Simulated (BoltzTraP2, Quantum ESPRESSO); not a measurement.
**MgS: deformation potentials from strained cells**

What does a small strain do to the gap and valleys of MgS? The cell was relaxed beforehand at this level; its volume lies 0.9 % under that of the starting entry.

Method: DFT PBEsol, scalar-relativistic, plane waves, GBRV ultrasoft pseudopotentials, in Quantum ESPRESSO 7.5.

### Step 1. Set-up

It takes space group F-43m (No. 216, cubic). Conventional cell: a = 5.648 Å, b = 5.648 Å, c = 5.648 Å, α = 90.00°, β = 90.00°, γ = 90.00°. Nearest to Mg lie 4 S at 2.45 Å. S has 4 Mg at 2.45 Å nearest. Farther neighbours and most contacts between anions are not listed.

As a file:

```cif
data_structure
_symmetry_space_group_name_H-M 'P 1'
_symmetry_Int_Tables_number 1
_cell_length_a 3.9940
_cell_length_b 3.9940
_cell_length_c 3.9940
_cell_angle_alpha 60.000
_cell_angle_beta 60.000
_cell_angle_gamma 60.000
_cell_volume 45.05
loop_
_atom_site_label
_atom_site_type_symbol
_atom_site_fract_x
_atom_site_fract_y
_atom_site_fract_z
_atom_site_occupancy
Mg1 Mg 0.00000 0.00000 0.00000 1
S2 S 0.75000 0.75000 0.75000 1
```

### Step 2. Ground state

The self-consistent density of the unstrained cell, on which its band runs build.

scf.in reads:

```
&control
   calculation = 'scf'
   prefix = 'x'
   outdir = './tmp'
   pseudo_dir = './pseudo'
   tprnfor = .true.
   tstress = .true.
/
&system
   ibrav = 0
   nat = 2
   ntyp = 2
   ecutwfc = 45.0
   ecutrho = 270.0
   occupations = 'fixed'
   nbnd = 10
/
&electrons
   conv_thr = 1.0d-12
   mixing_beta = 0.7
   electron_maxstep = 100
/
ATOMIC_SPECIES
 Mg     24.3050  Mg.upf
 S      32.0600  S.upf
CELL_PARAMETERS angstrom
     0.000000000    2.824188178    2.824188178
     2.824188178    0.000000000    2.824188178
     2.824188178    2.824188178    0.000000000
ATOMIC_POSITIONS crystal
 Mg     0.000000000   0.000000000   0.000000000
 S      0.750000000   0.750000000   0.750000000
K_POINTS automatic
 6 6 6 0 0 0
```

Command:

```console
OMP_NUM_THREADS=1 mpirun -n 4 pw.x -nk 4 -in scf.in > scf.out
```

Log:

```text
Program PWSCF v.7.5

     This program is part of the open-source Quantum ESPRESSO suite
     for quantum simulation of materials; please cite
         "P. Giannozzi et al., J. Phys.:Condens. Matter 21 395502 (2009);
         "P. Giannozzi et al., J. Phys.:Condens. Matter 29 465901 (2017);
         "P. Giannozzi et al., J. Chem. Phys. 152 154105 (2020);
     in publications or presentations arising from this work. More details at

     Message from routine setup:
[...]
Total force =     0.000000     Total SCF correction =     0.000000

     Computing stress (Cartesian axis) and pressure

          total   stress  (Ry/bohr**3)                   (kbar)     P=        0.02
   0.00000017   0.00000000  -0.00000000            0.02        0.00       -0.00
  -0.00000000   0.00000017   0.00000000           -0.00        0.02        0.00
   0.00000000   0.00000000   0.00000017            0.00        0.00        0.02

     Writing all to output data dir ./tmp/x.save/ :
     XML data file, charge density, pseudopotentials, collected wavefunctions

   JOB DONE.
[key lines of the parts left out:]
!    total energy              =    -149.33469883 Ry
convergence has been achieved in  11 iterations
```

The job ended after 3.2 s (4 MPI ranks of Arm Neoverse V2, shared host; peak memory 0.08 GiB; 12 s of CPU time).

This step gave:

```
free energy                  : -2031.8021 eV
energy per atom              : -1015.9010 eV
volume per atom              : 22.53 Å³
pressure                     : 0.002 GPa
gap on the ground-state mesh : 3.329 eV
```

At this level the gap is 3.33 eV on the k-mesh of the self-consistent run, which can miss the band edges.

### Step 3. Effective masses

Central differences along 13 directions give the curvature at each extremum. Two step lengths are used, which the caption names.

bands.in reads:

```
&control
  verbosity = 'high'
   calculation = 'bands'
   prefix = 'x'
   outdir = './tmp'
   pseudo_dir = './pseudo'
/
&system
  nbnd = 16
   ibrav = 0
   nat = 2
   ntyp = 2
   ecutwfc = 45.0
   ecutrho = 270.0
   occupations = 'fixed'
/
&electrons
  diago_full_acc = .true.
  diago_thr_init = 1.0d-9
   conv_thr = 1.0d-12
   mixing_beta = 0.7
   electron_maxstep = 100
/
ATOMIC_SPECIES
 Mg     24.3050  Mg.upf
 S      32.0600  S.upf
CELL_PARAMETERS angstrom
     0.000000000    2.824188178    2.824188178
     2.824188178    0.000000000    2.824188178
     2.824188178    2.824188178    0.000000000
ATOMIC_POSITIONS crystal
 Mg     0.000000000   0.000000000   0.000000000
 S      0.750000000   0.750000000   0.750000000
K_POINTS crystal
 159
   0.000000000  0.000000000  0.000000000 1
   0.000000000  0.003595868  0.003595868 1
   0.003595868  0.000000000  0.003595868 1
   0.003595868  0.003595868  0.000000000 1
   0.002542663  0.002542663  0.005085325 1
  -0.002542663  0.002542663  0.000000000 1
   0.002542663  0.005085325  0.002542663 1
  -0.002542663  0.000000000  0.002542663 1
      [... 151 more points cut here ...]
```

Command:

```console
OMP_NUM_THREADS=1 mpirun -n 4 pw.x -nk 4 -in bands.in > bands.out
```

Log:

```text
[banner, memory and clock lines left out]
Program PWSCF v.7.5

     Atomic positions and unit cell read from directory:
     ./tmp/x.save/

     Message from routine setup:
     using ibrav=0 with symmetry is DISCOURAGED, use correct ibrav instead

     G-vector sticks info

     bravais-lattice index     =            0
     lattice parameter (alat)  =       7.5476  a.u.
     unit-cell volume          =     304.0237 (a.u.)^3
     number of atoms/cell      =            2
     number of atomic types    =            2
     number of electrons       =        16.00
[...]
k = 0.0051-0.0000 0.0000 (  1471 PWs)   bands (ev):

   -70.4134 -37.3775 -37.3775 -37.3775  -8.2873   3.0034   3.0040   3.0040
[...]
k =-0.0000 0.0051 0.0000 (  1471 PWs)   bands (ev):

[...]
k = 0.0000-0.0000 0.0051 (  1471 PWs)   bands (ev):

[...]
[... levels at further points cut ...]
          k = 0.0110-0.0110-0.0110 (  1471 PWs)   bands (ev):

   -70.4134 -37.3775 -37.3775 -37.3775  -8.2859   2.9904   3.0033   3.0033
     6.3465  10.8618  10.8693  10.8693  13.7149  13.7149  16.6156  16.8074

     XML data file, pseudopotentials, collected wavefunctions
```

It took 15 s on 4 MPI ranks; peak memory 0.08 GiB.

This step gave:

```
gap                             : 3.329 eV
least direct gap at the extrema : 3.329 eV
```

Principal masses from central differences at 0.008 and 0.03 1/Å; none where several bands meet, where no mass tensor could be fitted or where the gap at the point is too small for a parabola; 0.04 and 0.08 1/Å away from Γ, where the plane-wave count jumps with k. Band extrema:

```tsv
band	point	k1	k2	k3	valleys in the zone	degeneracy	E - E_VBM (eV)	direct gap there (eV)	m1 (m_e)	m2 (m_e)	m3 (m_e)	DOS mass of one valley (m_e)	conductivity mass (m_e)	non-parabolicity (1/eV)
conduction	Γ	0	0	0	1	1	3.329	3.329	0.25	0.25	0.25	0.25	0.25	-
conduction	X	0	0.5	0.5	3	1	3.704	4.758	0.383	0.383	0.6	0.445	0.435	-
valence	Γ	0	0	0	1	3	0	3.329	-	-	-	-	-	-
```

The refined gap is 3.329 eV, within a few meV of the value on the ground-state mesh. The valence top is threefold here, which spin–orbit coupling would split.

### Step 4. Ground state of the strained cell: uniform, +1 %

Uniform scaling of the cell gives the volume potentials and the stiffness against it.

The cell differs from the one that the last finished run ended in (a 3.994 → 4.034 Å, b 3.994 → 4.034 Å, c 3.994 → 4.034 Å).

scf.in, as its differences from that of step 2:

```diff
@@ -18,3 +18,3 @@
 &electrons
-   conv_thr = 1.0d-12
+   conv_thr = 1.0d-10
    mixing_beta = 0.7
@@ -26,5 +26,5 @@
 CELL_PARAMETERS angstrom
-     0.000000000    2.824188178    2.824188178
-     2.824188178    0.000000000    2.824188178
-     2.824188178    2.824188178    0.000000000
+     0.000000000    2.852430060    2.852430060
+     2.852430060    0.000000000    2.852430060
+     2.852430060    2.852430060    0.000000000
 ATOMIC_POSITIONS crystal
```

Command:

```console
OMP_NUM_THREADS=1 mpirun -n 4 pw.x -nk 4 -in scf.in > scf.out
```

Log:

```text
[banner, memory and clock lines left out]
Program PWSCF v.7.5

     Message from routine setup:
     using ibrav=0 with symmetry is DISCOURAGED, use correct ibrav instead

     G-vector sticks info

     bravais-lattice index     =            0
     lattice parameter (alat)  =       7.6231  a.u.
     unit-cell volume          =     313.2360 (a.u.)^3
     number of atoms/cell      =            2
     number of atomic types    =            2
     number of electrons       =        16.00
[...]
atom    2 type  2   force =    -0.00000000    0.00000000    0.00000000

     Total force =     0.000000     Total SCF correction =     0.000000

     Computing stress (Cartesian axis) and pressure

          total   stress  (Ry/bohr**3)                   (kbar)     P=      -16.21
  -0.00011019  -0.00000000  -0.00000000          -16.21       -0.00       -0.00
  -0.00000000  -0.00011019  -0.00000000           -0.00      -16.21       -0.00
  -0.00000000  -0.00000000  -0.00011019           -0.00       -0.00      -16.21

     XML data file, charge density, pseudopotentials, collected wavefunctions
[key lines of the parts left out:]
!    total energy              =    -149.33420857 Ry
convergence has been achieved in   8 iterations
```

Run time: 2.8 s. Hardware: 4 MPI ranks; peak memory 0.37 GiB.

The run ends at a pressure of -1.62 GPa.

### Step 5. Strained cell: uniform, +1 %

The levels at the band extrema in this cell.

bands.in reads:

```
&control
  verbosity = 'high'
   calculation = 'bands'
   prefix = 'x'
   outdir = './tmp'
   pseudo_dir = './pseudo'
/
&system
  nbnd = 16
   ibrav = 0
   nat = 2
   ntyp = 2
   ecutwfc = 45.0
   ecutrho = 270.0
   occupations = 'fixed'
/
&electrons
  diago_full_acc = .true.
  diago_thr_init = 1.0d-9
   conv_thr = 1.0d-10
   mixing_beta = 0.7
   electron_maxstep = 100
/
ATOMIC_SPECIES
 Mg     24.3050  Mg.upf
 S      32.0600  S.upf
CELL_PARAMETERS angstrom
     0.000000000    2.852430060    2.852430060
     2.852430060    0.000000000    2.852430060
     2.852430060    2.852430060    0.000000000
ATOMIC_POSITIONS crystal
 Mg     0.000000000   0.000000000   0.000000000
 S      0.750000000   0.750000000   0.750000000
K_POINTS crystal
 5
   0.000000000  0.000000000  0.000000000 1
   0.000000000  0.500000000  0.500000000 1
   0.500000000  0.000000000  0.500000000 1
   0.500000000  0.500000000  0.000000000 1
   0.000000000  0.000000000  0.000000000 1
```

Command:

```console
OMP_NUM_THREADS=1 mpirun -n 4 pw.x -nk 4 -in bands.in > bands.out
```

Log:

```text
[banner, memory and clock lines left out]
Program PWSCF v.7.5

     Atomic positions and unit cell read from directory:
     ./tmp/x.save/

     Message from routine setup:
     using ibrav=0 with symmetry is DISCOURAGED, use correct ibrav instead

     G-vector sticks info

     bravais-lattice index     =            0
     lattice parameter (alat)  =       7.6231  a.u.
     unit-cell volume          =     313.2360 (a.u.)^3
     number of atoms/cell      =            2
     number of atomic types    =            2
     number of electrons       =        16.00
[...]
k = 0.7071 0.0000 0.0000 (  1588 PWs)   bands (ev):

   -70.7465 -37.7110 -37.7096 -37.7096  -7.5553  -0.0223   1.7450   1.7450
[...]
k = 0.0000 0.7071 0.0000 (  1588 PWs)   bands (ev):

[...]
k = 0.0000 0.0000 0.7071 (  1588 PWs)   bands (ev):

[...]
[... levels at further points cut ...]
          k = 0.0000 0.0000 0.0000 (  1639 PWs)   bands (ev):

   -70.7466 -37.7088 -37.7088 -37.7088  -8.4305   2.7631   2.7631   2.7631
     5.9484  10.5509  10.5509  10.5509  13.4242  13.4242  16.1384  16.3965

     XML data file, pseudopotentials, collected wavefunctions
```

The job ended after 1.5 s (4 MPI ranks; peak memory 0.37 GiB).

From the highest filled level of the list; bands 1 to 8 are filled. Levels at the listed points:

```tsv
k1	k2	k3	band 6 (eV)	band 7 (eV)	band 8 (eV)	band 9 (eV)	band 10 (eV)	band 11 (eV)
0	0	0	0	0	0	3.185	7.788	7.788
0	0.5	0.5	-2.785	-1.018	-1.018	3.729	5.504	10.81
0.5	0	0.5	-2.785	-1.018	-1.018	3.729	5.504	10.81
0.5	0.5	0	-2.785	-1.018	-1.018	3.729	5.504	10.81
0	0	0	0	0	0	3.185	7.788	7.788
```

### Step 6. Ground state of the strained cell: uniform, -1 %

The opposite sign, so that central differences cancel the even orders.

The cell differs from the one that the last finished run ended in (a 4.034 → 3.954 Å, b 4.034 → 3.954 Å, c 4.034 → 3.954 Å).

scf.in, as its differences from that of step 4:

```diff
@@ -26,5 +26,5 @@
 CELL_PARAMETERS angstrom
-     0.000000000    2.852430060    2.852430060
-     2.852430060    0.000000000    2.852430060
-     2.852430060    2.852430060    0.000000000
+     0.000000000    2.795946296    2.795946296
+     2.795946296    0.000000000    2.795946296
+     2.795946296    2.795946296    0.000000000
 ATOMIC_POSITIONS crystal
```

Command:

```console
OMP_NUM_THREADS=1 mpirun -n 4 pw.x -nk 4 -in scf.in > scf.out
```

Log:

```text
[banner, memory and clock lines left out]
Program PWSCF v.7.5

     Message from routine setup:
     using ibrav=0 with symmetry is DISCOURAGED, use correct ibrav instead

     G-vector sticks info

     bravais-lattice index     =            0
     lattice parameter (alat)  =       7.4721  a.u.
     unit-cell volume          =     294.9939 (a.u.)^3
     number of atoms/cell      =            2
     number of atomic types    =            2
     number of electrons       =        16.00
[...]
atom    2 type  2   force =     0.00000000    0.00000000    0.00000000

     Total force =     0.000000     Total SCF correction =     0.000000

     Computing stress (Cartesian axis) and pressure

          total   stress  (Ry/bohr**3)                   (kbar)     P=       18.62
   0.00012658  -0.00000000  -0.00000000           18.62       -0.00       -0.00
  -0.00000000   0.00012658  -0.00000000           -0.00       18.62       -0.00
  -0.00000000  -0.00000000   0.00012658           -0.00       -0.00       18.62

     XML data file, charge density, pseudopotentials, collected wavefunctions
[key lines of the parts left out:]
!    total energy              =    -149.33411059 Ry
convergence has been achieved in   8 iterations
```

It took 2.4 s on 4 MPI ranks; peak memory 0.37 GiB.

The run ends at a pressure of 1.86 GPa.

### Step 7. Strained cell: uniform, -1 %

bands.in, as its differences from that of step 5:

```diff
@@ -27,5 +27,5 @@
 CELL_PARAMETERS angstrom
-     0.000000000    2.852430060    2.852430060
-     2.852430060    0.000000000    2.852430060
-     2.852430060    2.852430060    0.000000000
+     0.000000000    2.795946296    2.795946296
+     2.795946296    0.000000000    2.795946296
+     2.795946296    2.795946296    0.000000000
 ATOMIC_POSITIONS crystal
```

Command:

```console
OMP_NUM_THREADS=1 mpirun -n 4 pw.x -nk 4 -in bands.in > bands.out
```

Log:

```text
[banner, memory and clock lines left out]
Program PWSCF v.7.5

     Atomic positions and unit cell read from directory:
     ./tmp/x.save/

     Message from routine setup:
     using ibrav=0 with symmetry is DISCOURAGED, use correct ibrav instead

     G-vector sticks info

     bravais-lattice index     =            0
     lattice parameter (alat)  =       7.4721  a.u.
     unit-cell volume          =     294.9939 (a.u.)^3
     number of atoms/cell      =            2
     number of atomic types    =            2
     number of electrons       =        16.00
[...]
k = 0.7071 0.0000 0.0000 (  1524 PWs)   bands (ev):

   -70.0717 -37.0415 -37.0395 -37.0395  -7.1399   0.2988   2.1667   2.1667
[...]
k = 0.0000 0.7071 0.0000 (  1524 PWs)   bands (ev):

[...]
k = 0.0000 0.0000 0.7071 (  1524 PWs)   bands (ev):

[...]
[... levels at further points cut ...]
          k = 0.0000 0.0000 0.0000 (  1459 PWs)   bands (ev):

   -70.0719 -37.0382 -37.0382 -37.0382  -8.1392   3.2560   3.2560   3.2560
     6.7330  11.1914  11.1914  11.1914  14.0381  14.0381  17.1162  17.2258

     XML data file, pseudopotentials, collected wavefunctions
```

Wall time 1.3 s (4 MPI ranks); peak memory 0.37 GiB.

From the highest filled level of the list; bands 1 to 8 are filled. Levels at the listed points:

```tsv
k1	k2	k3	band 6 (eV)	band 7 (eV)	band 8 (eV)	band 9 (eV)	band 10 (eV)	band 11 (eV)
0	0	0	0	0	0	3.477	7.935	7.935
0	0.5	0.5	-2.957	-1.089	-1.089	3.677	5.577	11.38
0.5	0	0.5	-2.957	-1.089	-1.089	3.677	5.577	11.38
0.5	0.5	0	-2.957	-1.089	-1.089	3.677	5.577	11.38
0	0	0	0	0	0	3.477	7.935	7.935
```

### Step 8. Ground state of the strained cell: along z, +1 %

A stretch along z lowers the symmetry: it can split degenerate edges and shift valleys on the z axis against those on x and y.

The cell differs from the one that the last finished run ended in (a 3.954 → 4.014 Å, b 3.954 → 4.014 Å, c 3.954 → 3.994 Å, γ 60.0 → 59.7°).

scf.in, as its differences from that of step 6:

```diff
@@ -26,5 +26,5 @@
 CELL_PARAMETERS angstrom
-     0.000000000    2.795946296    2.795946296
-     2.795946296    0.000000000    2.795946296
-     2.795946296    2.795946296    0.000000000
+     0.000000000    2.824188178    2.852430060
+     2.824188178    0.000000000    2.852430060
+     2.824188178    2.824188178    0.000000000
 ATOMIC_POSITIONS crystal
```

Command:

```console
OMP_NUM_THREADS=1 mpirun -n 4 pw.x -nk 4 -in scf.in > scf.out
```

Log:

```text
[banner, memory and clock lines left out]
Program PWSCF v.7.5

     Message from routine setup:
     using ibrav=0 with symmetry is DISCOURAGED, use correct ibrav instead

     G-vector sticks info

     bravais-lattice index     =            0
     lattice parameter (alat)  =       7.5854  a.u.
     unit-cell volume          =     307.0640 (a.u.)^3
     number of atoms/cell      =            2
     number of atomic types    =            2
     number of electrons       =        16.00
[...]
atom    2 type  2   force =     0.00000000   -0.00000000    0.00000000

     Total force =     0.000000     Total SCF correction =     0.000000

     Computing stress (Cartesian axis) and pressure

          total   stress  (Ry/bohr**3)                   (kbar)     P=       -5.61
  -0.00003349  -0.00000000  -0.00000000           -4.93       -0.00       -0.00
   0.00000000  -0.00003349   0.00000000            0.00       -4.93        0.00
   0.00000000   0.00000000  -0.00004752            0.00        0.00       -6.99

     XML data file, charge density, pseudopotentials, collected wavefunctions
[key lines of the parts left out:]
!    total energy              =    -149.33463745 Ry
convergence has been achieved in   8 iterations
```

Wall time 3.8 s (4 MPI ranks); peak memory 0.37 GiB; 15 s of CPU time.

The run ends at a pressure of -0.56 GPa.

### Step 9. Strained cell: along z, +1 %

bands.in, as its differences from that of step 7:

```diff
@@ -27,5 +27,5 @@
 CELL_PARAMETERS angstrom
-     0.000000000    2.795946296    2.795946296
-     2.795946296    0.000000000    2.795946296
-     2.795946296    2.795946296    0.000000000
+     0.000000000    2.824188178    2.852430060
+     2.824188178    0.000000000    2.852430060
+     2.824188178    2.824188178    0.000000000
 ATOMIC_POSITIONS crystal
```

Command:

```console
OMP_NUM_THREADS=1 mpirun -n 4 pw.x -nk 4 -in bands.in > bands.out
```

Log:

```text
[banner, memory and clock lines left out]
Program PWSCF v.7.5

     Atomic positions and unit cell read from directory:
     ./tmp/x.save/

     Message from routine setup:
     using ibrav=0 with symmetry is DISCOURAGED, use correct ibrav instead

     G-vector sticks info

     bravais-lattice index     =            0
     lattice parameter (alat)  =       7.5854  a.u.
     unit-cell volume          =     307.0640 (a.u.)^3
     number of atoms/cell      =            2
     number of atomic types    =            2
     number of electrons       =        16.00
[...]
k = 0.7107 0.0000 0.0000 (  1588 PWs)   bands (ev):

   -70.5251 -37.4920 -37.4904 -37.4885  -7.4149   0.0975   1.8638   1.8684
[...]
k = 0.0000 0.7107 0.0000 (  1588 PWs)   bands (ev):

[...]
k = 0.0000 0.0000 0.7036 (  1572 PWs)   bands (ev):

[...]
[... levels at further points cut ...]
          k = 0.0000 0.0000 0.0000 (  1511 PWs)   bands (ev):

   -70.5252 -37.4893 -37.4893 -37.4875  -8.3353   2.9055   2.9320   2.9320
     6.2031  10.7544  10.7638  10.7638  13.5409  13.7074  16.4595  16.5059

     XML data file, pseudopotentials, collected wavefunctions
```

Run time: 1.5 s. Hardware: 4 MPI ranks; peak memory 0.37 GiB.

From the highest filled level of the list; bands 1 to 8 are filled. Levels at the listed points:

```tsv
k1	k2	k3	band 6 (eV)	band 7 (eV)	band 8 (eV)	band 9 (eV)	band 10 (eV)	band 11 (eV)
0	0	0	-0.0265	0	0	3.271	7.822	7.832
0	0.5	0.5	-2.834	-1.068	-1.064	3.697	5.497	11.02
0.5	0	0.5	-2.834	-1.068	-1.064	3.697	5.497	11.02
0.5	0.5	0	-2.881	-1.019	-1.019	3.719	5.569	10.91
0	0	0	-0.0265	0	0	3.271	7.822	7.832
```

(Part 1 of 2 ends here.)

[Launcher and loader lines and one remark on files are left out of these logs.]

[Logs are printed without paths, hosts, clocks, repeated set-up lines and the standing remarks that a program may print on its own settings, such as how far it seeks lower states.]

[Hosts, paths, dates, database ids (printed as entryN), source tags and the programs' standing remarks are cut or masked in the printed files.]
